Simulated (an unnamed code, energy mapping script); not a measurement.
**EuS in the rock-salt structure: exchange couplings from total energies**

Wanted: the magnetic order of EuS in the rock-salt structure, its couplings and an estimate of its ordering temperature, by RPBE+U (6 eV).

Calculated with the unnamed code; RPBE with U = 6 eV on Eu f, ortho-atomic projectors; plane waves, U on orthogonalised atomic orbitals unless named otherwise, collinear spin, no spin–orbit coupling.

**Measured values to reproduce.**

“The Influence of Yb Doping and Sintering Conditions on the Magnetocaloric and Mechanical Properties of EuS” (2022, pmc:9457925) reports for EuS, rock salt (NaCl type), by powder X-ray diffraction (spark plasma sintered compact, 1200 C): lattice constant a (cubic lattice constant, sintered at 1200 C (unit not printed …) 5.9691 Å [Sintered polycrystal; unit not printed; table column headed sulfurization condition …].

“Interlayer coupling in EuS/SrS, EuS/PbSe and EuS/PbTe magnetic semiconductor superlatices” (2008, arxiv:0809.2529) quotes from earlier work for EuS, rocksalt (bulk EuS, quoted from earlier work): ordering temperature (Curie temperature, unpressurised) 16.6 K [Literature value quoted from a cited high-pressure neutron diffraction study.].

## 1. The starting structure

It takes space group Fm-3m (No. 225, cubic). Conventional cell: a = 5.998 Å, b = 5.998 Å, c = 5.998 Å, α = 90.00°, β = 90.00°, γ = 90.00°. Nearest to Eu lie 6 S at 3.00 Å. S has 6 Eu at 3.00 Å nearest. rocksalt prototype, lattice guessed from radii. Farther neighbours and most contacts between anions are not listed.

Coordinates:

```cif
data_structure
_symmetry_space_group_name_H-M 'P 1'
_symmetry_Int_Tables_number 1
_cell_length_a 4.2410
_cell_length_b 4.2410
_cell_length_c 4.2410
_cell_angle_alpha 60.000
_cell_angle_beta 60.000
_cell_angle_gamma 60.000
_cell_volume 53.94
loop_
_atom_site_label
_atom_site_type_symbol
_atom_site_fract_x
_atom_site_fract_y
_atom_site_fract_z
_atom_site_occupancy
Eu1 Eu 0.00000 0.00000 0.00000 1
S2 S 0.50000 0.50000 0.50000 1
```

This cell was built for the study (rocksalt prototype, lattice guessed from radii), not taken from an experiment; the compound need not form in this structure.

The cell was relaxed beforehand in the unnamed code under PBE with U = 6 eV on Eu f, ortho-atomic projectors, from parallel moments.

A Hubbard U penalises fractional filling of the shell. It raises the cost of virtual hops to the neighbours, so couplings that rest on such hops usually weaken.

## 2. A run to fix the orbital filling

A corrected shell can settle in several orbital fillings. One parallel run, with an occupation width a fifth wider than the orders use, therefore is to supply the occupation matrices. All orders start from them.

input.yaml

```yaml
crystal:
  lattice:
    - [0.0, 2.998857262, 2.998857262]
    - [2.998857262, 0.0, 2.998857262]
    - [2.998857262, 2.998857262, 0.0]
  atoms:
    - { symbol: Eu, position: [0.0, 0.0, 0.0], spin: 7.0 }
    - { symbol: S, position: [0.5, 0.5, 0.5] }
magnetization:
  spin_polarized: true
kpoints:
  mp_grid: { grid: [7, 7, 7] }
hamiltonian:
  xc: rpbe
  hubbard:
    sites: [{ species: Eu, l: f, u_eff: 6.0 }]
    projectors: ortho-atomic
scf:
  occupations: { method: fermi_dirac, width: 0.06 }
output:
  eigenvalues: true
```

Started as:

```bash
> dft run input.yaml --threads 4 --pin off --max-ram 8192MiB --backend cpu --events-out ev --progress --plain --runs-dir out
```

Numbers of over 12 decimals in the logs are rounded to 6 here.

Output:

```text
Engine: dft, aarch64-unknown-linux-gnu
Pseudopotentials: kind: paw
Pseudopotential: Eu, paw, valence charge 17, recommended cutoff 420 eV (normal), Eu.paw
Pseudopotential: S, paw, valence charge 6, recommended cutoff 420 eV (normal), S.paw
Functional definition: RPBE
  parameter kappa = 0.804
  parameter beta = 0.066725
  exchange = rpbe_x(kappa = kappa, mu = beta*pi^2/3)
  correlation = pbe_c(beta = beta)
Crystal: 2 atoms, lattice volume = 53.938 Å³
Basis set: ecut = 420 eV, 1067 PW (Γ)
Bands: 22, of which v1, the nominal top of the filled ones, is band 12 counted from 1 (11 counted from 0)
Symmetry: 48 space group operations
Space group: Fm-3m (ITA 225), of the structure as read, at distance tolerance 3.8e-5 Å
Magnetic group: BNS 225.116 (UNI 1618), of the structure as read, at distance tolerance 3.8e-5 Å
k-points: 20 of 343
Non-local potential: Eu, projectors of the file, l = 0: 3, l = 1: 2, l = 2: 2, l = 3: 3
Non-local potential: S, projectors of the file, l = 0: 2, l = 1: 2, l = 2: 2
PAW form: soft (Blöchl's): semilocal exchange-correlation on the pseudo side does not see the compensation charge
PAW frozen core: Eu, regenerated for the run's functional, and the local potential with it (the file was generated under x = pbe(κ = 0.804, μ = 0.219515), c = pbe(β = 0.066725))
PAW frozen core: S, regenerated for the run's functional, and the local potential with it (the file was generated under x = pbe(κ = 0.804, μ = 0.219515), c = pbe(β = 0.066725))
PAW one-centre angular grid: Eu, 590 points (default); XC on 64 Gauss nodes
PAW one-centre angular grid: S, 110 points (default); XC on 64 Gauss nodes
Initial density: superposition of atomic densities (chi_scale 0.1, normalization cell)
Initial wavefunctions: pseudopotential atomic-orbital guess
Functional: x = rpbe, c = pbe(β = 0.066725)
SCF iter   1: F=—  HF=-9685.316307 eV  |F-HF|=—  |Δ(HF+E_count)|=         —  Δρ=5.80e-2 (↑5.80e-2 ↓3.34e-2)  dr2=2.28e0  dr2_m=5.51e-1  M=6.990 μB ∫|m|=7.061 μB  β_m=0.30  ethr=3.10e-3  ⟨swp⟩=6.0  Hψ=4466  notcnv=0  defer=7
preconditioner: auto → none  [insulator: Δε(μ)=0.401 eV  Ē_g=14.657 eV  σ=0.060 eV  W_gap=0.52  n_scr=14 (ndim 8)  ℏωp=23.2 eV  f_vac=0.000  D(μ)=0.27/eV (n_scr^D=0)  ε∞_Penn≈3.5]
SCF iter   2: F=—  HF=-9685.417059 eV  |F-HF|=—  |Δ(HF+E_count)|=   1.01e-1  Δρ=2.84e-2 (↑2.84e-2 ↓1.95e-2)  dr2=3.45e-1  dr2_m=2.04e-1  M=6.996 μB ∫|m|=7.087 μB  β_m=0.39  ethr=3.10e-3  ⟨swp⟩=3.1  Hψ=2309  notcnv=0
SCF iter   3: F=—  HF=-9686.318622 eV  |F-HF|=—  |Δ(HF+E_count)|=   9.02e-1  Δρ=1.52e-2 (↑1.52e-2 ↓8.59e-3)  dr2=6.53e-2  dr2_m=5.30e-2  M=7.000 μB ∫|m|=7.125 μB  β_m=0.59  ethr=1.50e-3  ⟨swp⟩=3.2  Hψ=1852  notcnv=0
[...]
preconditioner: auto → none  [insulator: Δε(μ)=0.937 eV  Ē_g=14.267 eV  σ=0.060 eV  W_gap=1.00  n_scr=14 (ndim 8)  ℏωp=23.2 eV  f_vac=0.000  D(μ)=0.00/eV (n_scr^D=0)  ε∞_Penn≈3.6]
SCF iter   2: F=—  HF=-9686.853609 eV  |F-HF|=—  |Δ(HF+E_count)|=   6.04e-6  Δρ=2.88e-5 (↑2.88e-5 ↓2.64e-5)  dr2=9.89e-7  dr2_m=1.97e-7  M=7.000 μB ∫|m|=7.140 μB  β_m=0.30  ethr=3.22e-9  ⟨swp⟩=2.4  Hψ=1360  notcnv=0
iter 3 met the thresholds in force, and the SCF goes on: an eigenvalue changes by 1.32 meV, over its tolerance of 0.50 meV (output.eigenvalues, Limitations)
SCF iter   3: F=-9686.853609 eV  HF=-9686.853609 eV  |F-HF|=2.73e-7  |Δ(HF+E_count)|=   6.45e-8  Δρ=1.51e-5 (↑1.37e-5 ↓1.51e-5)  dr2=1.77e-8  dr2_m=9.94e-8  M=7.000 μB ∫|m|=7.140 μB  β_m=0.32  ethr=4.35e-10  ⟨swp⟩=2.4  Hψ=3369  notcnv=0
SCF iter   4: F=-9686.853609 eV  HF=-9686.853609 eV  |F-HF|=1.65e-7  |Δ(HF+E_count)|=   1.70e-7  Δρ=1.12e-5 (↑1.12e-5 ↓1.10e-5)  dr2=6.71e-9  dr2_m=5.92e-8  M=7.000 μB ∫|m|=7.140 μB  ethr=7.70e-11  ⟨swp⟩=1.0  Hψ=2285  notcnv=0
SCF 1 converged in 4 iterations: F = -9686.853609 eV  dr2 = 6.71e-9
[...]
SCF converged after 11 iterations (7 of them in the search for the orbital order of the open f shells)
an eigenvalue changed by more than its tolerance at an iteration that met the thresholds in force, so the SCF went on 1 time: the last check found none over its tolerance
Magnetization: 7.0000 μB (15.0000 up, 8.0000 down)
Absolute magnetization: 7.1402 μB (∫|ρ↑−ρ↓|, with the PAW one-centre terms)
Spin contamination: 0.0094 ħ² per cell (⟨S²⟩ above its minimum at these occupations)
Per-site moments (μB) at R_I (Å): [(6.885786, 1.237028620575), (-0.067168, 1.237028620575)]
Free energy (F): -9686.853609 eV
Harris-Foulkes:  -9686.853609 eV  (|F-HF|=1.65e-7)
Internal energy: -9686.853602 eV  (E = F + TS)
E sigma→0 (E₀):  -9686.853606 eV
Entropy (-TS):   -0.000007 eV (-0.003 meV/atom)
Fermi energy:    9.305883 eV
--- Per-component energies (eV) ---
  E_band       = -20.037367
  E_kinetic    = 457.409203
  E_local      = -2188.570760  (includes V_loc(G=0)·N_el)
  E_nonlocal   = 509.131793
  E_hartree    = 872.628911
  E_xc         = -275.338244
  E_vxc        = -290.646049  (∫ρ·V_xc dr)
  E_hubbard    = 0.150530  (on-site DFT+U / exact-exchange correction)
  E_vhub       = -20.613606  (the Hubbard potential's part of the band-sum identity)
  E_paw        = -7006.504562  (= ΣΔE_a)
  E_vpaw       = -232.002062  (= ΣTr[D̂ρ^β])
  E_aug_tail   = 0.000001  (compensation charges beyond the density's cutoff)
  E_ewald      = -2055.595232
  E_core_change = -0.165244  (= ΣΔE_core)
  E_smearing   = -0.000007  (= −TS)
  E_closure    = -0.000000  (closes the sum)
  Σ components = -9686.853609   (vs F -9686.853609, Δ=0.00e0)
--- Band table (eV; the first three rows and the last of 40) ---
  k-point 0 ↑: bands = [... 8 lower, 7.7795, 7.9550, 7.9550, 7.9550, 8.8615, 8.8615, 8.8615, 11.2372, ... 6 higher]
  k-point 1 ↑: bands = [... 8 lower, 7.7927, 7.9274, 7.9274, 7.9560, 8.4344, 8.5557, 8.5557, 11.5998, ... 6 higher]
  k-point 2 ↑: bands = [... 8 lower, 7.8184, 7.8723, 7.8723, 7.9580, 8.0728, 8.1353, 8.1353, 12.0305, ... 6 higher]
  k-point 19 ↓: bands = [... 8 lower, 12.3372, 13.3912, 14.8971, 15.3823, 16.0969, 17.6288, 18.1237, 18.3149, ... 6 higher]
Occupation matrices written to <dir>
```

Elapsed: 2.5 s, on 4 threads of Arm Neoverse V1, shared host; peak memory 0.36 GiB; 8.1 s of CPU time.

Numbers from this step:

| Item | Value |
| --- | --- |
| final state | ferromagnetic |
| electrons in the corrected shells | 6.972 e |
| largest moment | 6.886 μB |

## 3. Parallel start in cell A (4 atoms)

Each cell gets its own parallel run on the same mesh, so that most of the mesh error cancels in the differences.

input.yaml

```yaml
crystal:
  lattice:
    - [0.0, -2.998857262, -2.998857262]
    - [0.0, 2.998857262, -2.998857262]
    - [5.997714524, 0.0, 0.0]
  atoms:
    - { symbol: Eu, position: [0.5, 0.5, 0.5], spin: 7.0 }
    - { symbol: Eu, position: [0.0, 0.0, 0.0], spin: 7.0 }
    - { symbol: S, position: [0.5, 0.5, 0.0] }
    - { symbol: S, position: [0.0, 0.0, 0.5] }
magnetization:
  spin_polarized: true
kpoints:
  mp_grid: { grid: [6, 6, 5] }
hamiltonian:
  xc: rpbe
  hubbard:
    sites:
      - { species: Eu, l: f, u_eff: 6.0 }
      - { site: 0, l: f, u_eff: 6.0, starting_ns: [{ spin: up, occupation_matrix: eu1_major }, { spin: down, occupation_matrix: eu1_minor }] }
      - { site: 1, l: f, u_eff: 6.0, starting_ns: [{ spin: up, occupation_matrix: eu1_major }, { spin: down, occupation_matrix: eu1_minor }] }
    projectors: ortho-atomic
    occupation_matrices:
      eu1_major:
        matrix:
          - [0.993, 0.0, 0.0, 0.0, 0.0, 0.0, 0.0]
          - [0.0, 0.994, 0.0, 0.0, 0.0, 0.001, 0.0]
          - [0.0, 0.0, 0.994, 0.0, 0.0, 0.0, -0.001]
          - [0.0, 0.0, 0.0, 0.995, 0.0, 0.0, 0.0]
          - [0.0, 0.0, 0.0, 0.0, 0.996, 0.0, 0.0]
          - [0.0, 0.001, 0.0, 0.0, 0.0, 0.994, 0.0]
          - [0.0, 0.0, -0.001, 0.0, 0.0, 0.0, 0.994]
      eu1_minor:
        matrix:
          - [0.003, 0.0, 0.0, 0.0, 0.0, 0.0, 0.0]
          - [0.0, 0.002, 0.0, 0.0, 0.0, -0.001, 0.0]
          - [0.0, 0.0, 0.002, 0.0, 0.0, 0.0, 0.001]
          - [0.0, 0.0, 0.0, 0.001, 0.0, 0.0, 0.0]
          - [0.0, 0.0, 0.0, 0.0, 0.001, 0.0, 0.0]
          - [0.0, -0.001, 0.0, 0.0, 0.0, 0.002, 0.0]
          - [0.0, 0.0, 0.001, 0.0, 0.0, 0.0, 0.002]
scf:
  occupations: { method: fermi_dirac, width: 0.05 }
output:
  eigenvalues: true
```

Output:

```text
Warning: crystal.symmetry: narrowed to the stabiliser of the occupation matrices — unitary ops 32 → 16; lowered by the specified shells (site 0, l: f), (site 1, l: f); largest admitted image defect 4.4e-16, smallest excluded 4.8e-4 — at a rounding scale rather than a splitting's, so precision (not physics) most likely lowered the group: (i) a fixed point transcribed at too few decimals — re-emit the block at full precision (to 7 decimals or more, rounded to nearest) from a symmetrised source (a converged report's `n_mat` / `n_mat_spinor`) (of a frozen-density pass: in the run whose state it reads); [rest of the remark cut]
[...]
Crystal: 4 atoms, lattice volume = 107.877 Å³
Basis set: ecut = 420 eV, 2101 PW (Γ)
Bands: 36, of which v1, the nominal top of the filled ones, is band 23 counted from 1 (22 counted from 0)
Symmetry: 16 space group operations
k-points: 39 of 180
[...]
Starting moments: Σ|m| = 14 μB on 2 of 4 sites
[...]
SCF iter   1: F=—  HF=-19369.904423 eV  |F-HF|=—  |Δ(HF+E_count)|=         —  Δρ=2.82e-1 (↑2.82e-1 ↓2.12e-1)  dr2=6.32e0  dr2_m=6.00e1  M=14.000 μB ∫|m|=14.583 μB  β_m=1.00  ethr=3.10e-3  ⟨swp⟩=6.0  Hψ=10878  notcnv=0
[...]
spin=Collinear: Resta preconditioning applied to the charge; magnetization (m = ρ↑ − ρ↓) channel mixes plain (no charge-response kernel on spin).
SCF iter   2: F=—  HF=-19356.526043 eV  |F-HF|=—  |Δ(HF+E_count)|=    1.34e1  Δρ=5.06e-2 (↑5.06e-2 ↓2.26e-2)  dr2=1.72e0  dr2_m=1.14e0  M=14.000 μB ∫|m|=14.375 μB  β_m=1.00  ethr=3.10e-3  ⟨swp⟩=4.2  Hψ=7892  notcnv=0  defer=224
[...]
SCF iter  11: F=—  HF=-19373.676206 eV  |F-HF|=—  |Δ(HF+E_count)|=   3.22e-2  Δρ=4.57e-4 (↑4.57e-4 ↓1.71e-4)  dr2=7.19e-5  dr2_m=9.62e-5  M=14.000 μB ∫|m|=14.281 μB  β_m=0.30  ethr=2.59e-7  ⟨swp⟩=3.1  Hψ=5414  notcnv=0  defer=235
[...]
spin-set hold released at iteration 11 (settled: charge residual and site-moment steps within their bounds): the magnetisation degrees of freedom join the quasi-Newton model from the next iteration; the mixer history was flushed
SCF iter  12: F=—  HF=-19373.691469 eV  |F-HF|=—  |Δ(HF+E_count)|=   1.53e-2  Δρ=2.60e-4 (↑2.25e-4 ↓2.60e-4)  dr2=1.22e-6  dr2_m=5.82e-5  M=14.000 μB ∫|m|=14.281 μB  β_m=0.65  ethr=1.56e-7  ⟨swp⟩=2.1  Hψ=4612  notcnv=0  defer=234
[...]
SCF iter  16: F=-19373.707109 eV  HF=-19373.707109 eV  |F-HF|=1.71e-9  |Δ(HF+E_count)|=   3.55e-7  Δρ=1.20e-6 (↑6.67e-7 ↓1.20e-6)  dr2=1.51e-9  dr2_m=5.27e-10  M=14.000 μB ∫|m|=14.280 μB  ethr=2.17e-10  ⟨swp⟩=12.3  Hψ=15038  notcnv=0
SCF 1 converged in 16 iterations: F = -19373.707109 eV  dr2 = 1.51e-9
[...]
SCF converged after 16 iterations
Magnetization: 14.0000 μB (30.0000 up, 16.0000 down)
Absolute magnetization: 14.2796 μB (∫|ρ↑−ρ↓|, with the PAW one-centre terms)
[...]
Per-site moments (μB) at R_I (Å): [(6.885768, 1.237028620575), (6.885768, 1.237028620575), (-0.067000, 1.237028620575), (-0.067000, 1.237028620575)]
Free energy (F): -19373.707109 eV
[...]
Internal energy: -19373.707105 eV  (E = F + TS)
E sigma→0 (E₀):  -19373.707107 eV
Entropy (-TS):   -0.000004 eV (-0.001 meV/atom)
Fermi energy:    9.288436 eV
[...]
--- Specified on-site occupations, and those of the state reported ---
  electrons in the specified blocks: 13.9460 specified, 13.9432 found
  site 0 (l=f) ↓: largest change of an orbital's occupation 0.0010; electrons 0.0130 specified, 0.0110 found; spectral distance 0.0011
[...]
site 0 (l=f) ↑: largest change of an orbital's occupation 0.0006; electrons 6.9600 specified, 6.9606 found; spectral distance 0.0009
[...]
--- Band table (eV; the first three rows and the last of 78) ---
  k-point 0 ↑: bands = [... 19 lower, 7.8997, 7.8997, 7.9243, 7.9551, 7.9551, 7.9552, 8.4691, 8.4691, ... 9 higher]
  k-point 1 ↑: bands = [... 19 lower, 7.8945, 7.8948, 7.9034, 7.9417, 7.9417, 7.9444, 8.4452, 8.4665, ... 9 higher]
  k-point 2 ↑: bands = [... 19 lower, 7.8916, 7.8916, 7.9109, 7.9109, 7.9168, 7.9468, 8.0915, 8.4833, ... 9 higher]
  k-point 38 ↓: bands = [... 19 lower, 13.5943, 14.6356, 14.6356, 15.3198, 15.3198, 16.4365, 16.4365, 17.3229, ... 9 higher]
Occupation matrices written to <dir>
```

It took 11 s on 4 threads; peak memory 0.6 GiB; 39 s of CPU time.

Spin moment in the sphere by atom:

```
atom  spin moment in the sphere (μB)
 Eu1                            6.89
 Eu2                            6.89
  S3                           -0.07
  S4                           -0.07
```

The run ends ferromagnetic.

## 4. Run 2 (compensated +−; cell A, 4 atoms)

This order reverses 8 of the 12 neighbours at 4.24 Å, 0 of the 6 neighbours at 6.00 Å and 16 of the 24 neighbours at 7.35 Å, counted for an average magnetic atom.

input.yaml, as its differences from that of step 3:

```diff
@@ -7,3 +7,3 @@
     - { symbol: Eu, position: [0.5, 0.5, 0.5], spin: 7.0 }
-    - { symbol: Eu, position: [0.0, 0.0, 0.0], spin: 7.0 }
+    - { symbol: Eu, position: [0.0, 0.0, 0.0], spin: -7.0 }
     - { symbol: S, position: [0.5, 0.5, 0.0] }
@@ -20,3 +20,3 @@
       - { site: 0, l: f, u_eff: 6.0, starting_ns: [{ spin: up, occupation_matrix: eu1_major }, { spin: down, occupation_matrix: eu1_minor }] }
-      - { site: 1, l: f, u_eff: 6.0, starting_ns: [{ spin: up, occupation_matrix: eu1_major }, { spin: down, occupation_matrix: eu1_minor }] }
+      - { site: 1, l: f, u_eff: 6.0, starting_ns: [{ spin: up, occupation_matrix: eu1_minor }, { spin: down, occupation_matrix: eu1_major }] }
     projectors: ortho-atomic
```

Output:

```text
[...]
Crystal: 4 atoms, lattice volume = 107.877 Å³
Basis set: ecut = 420 eV, 2101 PW (Γ)
Bands: 36, of which v1, the nominal top of the filled ones, is band 23 counted from 1 (22 counted from 0)
Symmetry: 8 space group operations
k-points: 39 of 180
[...]
Starting moments: Σ|m| = 14 μB on 2 of 4 sites
[...]
the translation (0.5, 0.5, 0.5) carries every atom to within crystal.symmetry.tolerance of an atom of its element with the starting moment reversed, but both spin channels are solved: the dense FFT box has an odd point count along it
SCF iter   1: F=—  HF=-19370.080400 eV  |F-HF|=—  |Δ(HF+E_count)|=         —  Δρ=2.50e-1 (↑2.50e-1 ↓2.50e-1)  dr2=6.35e0  dr2_m=6.00e1  M=0.000 μB ∫|m|=14.366 μB  β_m=1.00  ethr=3.10e-3  ⟨swp⟩=6.0  Hψ=11722  notcnv=0  defer=13
[...]
SCF iter   5: F=—  HF=-19370.743875 eV  |F-HF|=—  |Δ(HF+E_count)|=    4.43e0  Δρ=4.53e-3 (↑4.33e-3 ↓4.53e-3)  dr2=2.12e-2  dr2_m=1.49e-2  M=0.000 μB ∫|m|=14.125 μB  β_m=0.30  ethr=8.86e-5  ⟨swp⟩=2.5  Hψ=4746  notcnv=0  defer=489
[...]
spin-set hold released at iteration 5 (site moments contracting): the magnetisation degrees of freedom join the quasi-Newton model from the next iteration; the mixer history was flushed
SCF iter   6: F=—  HF=-19372.103596 eV  |F-HF|=—  |Δ(HF+E_count)|=    1.36e0  Δρ=4.83e-3 (↑4.67e-3 ↓4.83e-3)  dr2=1.12e-2  dr2_m=1.97e-2  M=0.000 μB ∫|m|=14.118 μB  β_m=0.62  ethr=4.62e-5  ⟨swp⟩=2.2  Hψ=5249  notcnv=0  defer=489
[...]
SCF iter  12: F=-19373.694215 eV  HF=-19373.694215 eV  |F-HF|=3.49e-8  |Δ(HF+E_count)|=   2.28e-6  Δρ=3.18e-6 (↑3.18e-6 ↓2.97e-6)  dr2=3.93e-8  dr2_m=4.01e-9  M=0.000 μB ∫|m|=14.114 μB  ethr=2.17e-10  ⟨swp⟩=15.8  Hψ=19799  notcnv=0
SCF 1 converged in 12 iterations: F = -19373.694215 eV  dr2 = 3.93e-8
[...]
SCF converged after 12 iterations
Magnetization: 0.0000 μB (23.0000 up, 23.0000 down)
Absolute magnetization: 14.1136 μB (∫|ρ↑−ρ↓|, with the PAW one-centre terms)
[...]
Per-site moments (μB) at R_I (Å): [(6.880494, 1.237028620575), (-6.880492, 1.237028620575), (0.023216, 1.237028620575), (-0.023216, 1.237028620575)]
Free energy (F): -19373.694215 eV
[...]
Internal energy: -19373.694215 eV  (E = F + TS)
E sigma→0 (E₀):  -19373.694215 eV
Entropy (-TS):   -0.000000 eV (-0.000 meV/atom)
Fermi energy:    9.313113 eV
[...]
--- Specified on-site occupations, and those of the state reported ---
  electrons in the specified blocks: 13.9460 specified, 13.9485 found
[...]
--- Band table (eV; the first three rows and the last of 78) ---
  k-point 0 ↑: bands = [... 19 lower, 8.0947, 8.5320, 8.6467, 8.6467, 9.9498, 11.4626, 11.8828, 11.8828, ... 9 higher]
  k-point 1 ↑: bands = [... 19 lower, 8.0380, 8.2350, 8.5990, 8.5990, 10.0733, 11.7115, 11.8570, 12.2864, ... 9 higher]
  k-point 2 ↑: bands = [... 19 lower, 7.9369, 8.0447, 8.5436, 8.5436, 10.3809, 11.2125, 12.3334, 12.8727, ... 9 higher]
  k-point 38 ↓: bands = [... 19 lower, 7.9707, 7.9707, 7.9716, 8.0972, 11.7150, 11.7150, 13.4181, 13.4181, ... 9 higher]
Occupation matrices written to <dir>
```

Run time: 8.1 s. Hardware: 4 threads; peak memory 0.63 GiB.

Spin moment in the sphere by atom:

```
atom  spin moment in the sphere (μB)
 Eu1                            6.88
 Eu2                           -6.88
  S3                            0.02
  S4                           -0.02
```

The run ends antiferromagnetic, 6.45 meV a magnetic atom above the parallel order of its cell.

(Continued in part 2 of 3.)

[Logs and program files are shortened in this print: banners, set-up blocks, solver, clock and traceback lines can be left out without a mark of their own.]

[Logs are printed without paths, hosts, clocks, repeated set-up lines and the standing remarks that a program may print on its own settings, such as how far it seeks lower states.]

[Hosts, paths, dates, database ids (printed as entryN), source tags and the programs' standing remarks are cut or masked in the printed files.]

[Where a cell is said to come from a database of computed structures, the database is the Materials Project.]
